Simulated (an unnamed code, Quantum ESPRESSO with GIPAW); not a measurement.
# C_Q, η_Q and the second-order shift of 33S in Na2SO4 (Thenardite)

A plane-wave PAW calculation (PBEsol, the unnamed code) gives this electric field gradient, in 10²¹ V/m² and Cartesian axes, at one S site of Na2SO4 (Thenardite) (atom 1; SO4; site symmetry 222):

```
     -0.2459        0.0000        0.0000
      0.0000       -0.0697        0.0000
      0.0000        0.0000        0.3156
```

33S has spin 3/2, Q = -0.0694 barn and |γ|/2π = 3.2717 MHz/T. The cell is the Fddd form of a database entry, atoms relaxed, static and at 0 K. 

**Task.** Find C_Q, η_Q and ν_Q, and the shift and width of the central transition under fast MAS at 11.7 T and 16.4 T.

1. The tensor is symmetric and traceless. Its eigenvalues, ordered by size, are V_xx = -0.0697, V_yy = -0.2459 and V_zz = 0.3156.

2. η_Q = (V_xx − V_yy)/V_zz = 0.558.

3. C_Q = eQV_zz/h. One unit of 10²¹ V/m² with one barn gives 24.18 MHz, so C_Q = 24.18 × −0.0694 × 0.3156 = -0.530 MHz. A spectrum shows its size, not its sign.

4. ν_Q = 3C_Q/[2I(2I−1)] = 0.265 MHz in size, and P_Q = |C_Q|√(1 + η²/3) = 0.556 MHz.

5. The resonances lie at ν0 = 38.28 and 53.66 MHz, so ν_Q/ν0 is 0.007 at most and second order holds. The centre of gravity moves by δ_Q = −(3/40)(P_Q/ν0)² F × 10⁶ ppm, with F = [I(I+1) − 3/4]/[I²(2I−1)²] = 0.3333: -5.28 ppm at 11.7 T and -2.69 ppm at 16.4 T.

6. Summing the second-order term over orientations gives a full width of 12.2 ppm (0.47 kHz) and 6.23 ppm (0.33 kHz). In ppm both fall as 1/B²: (11.7/16.4)² = 0.509. The spinning rate must pass the static width for this shape to show cleanly.

Measured cost: 1.5 s on 8 threads of Arm Neoverse V2, shared host (unnamed code, SCF and fields at the nuclei, PBEsol, Na2SO4, 14 atoms, k-mesh 4×4×4, cutoff 420 eV).

[Banner, clock, file and message-heading lines were taken out of the pw.x and gipaw.x logs.]

[Logs are printed without paths, hosts, clocks, repeated set-up lines and the standing remarks that a program may print on its own settings, such as how far it seeks lower states.]

[Hosts, paths, dates, database ids (printed as entryN), source tags and the programs' standing remarks are cut or masked in the printed files.]

[This study's Quantum ESPRESSO runs used a patched development version (8.0dev).]
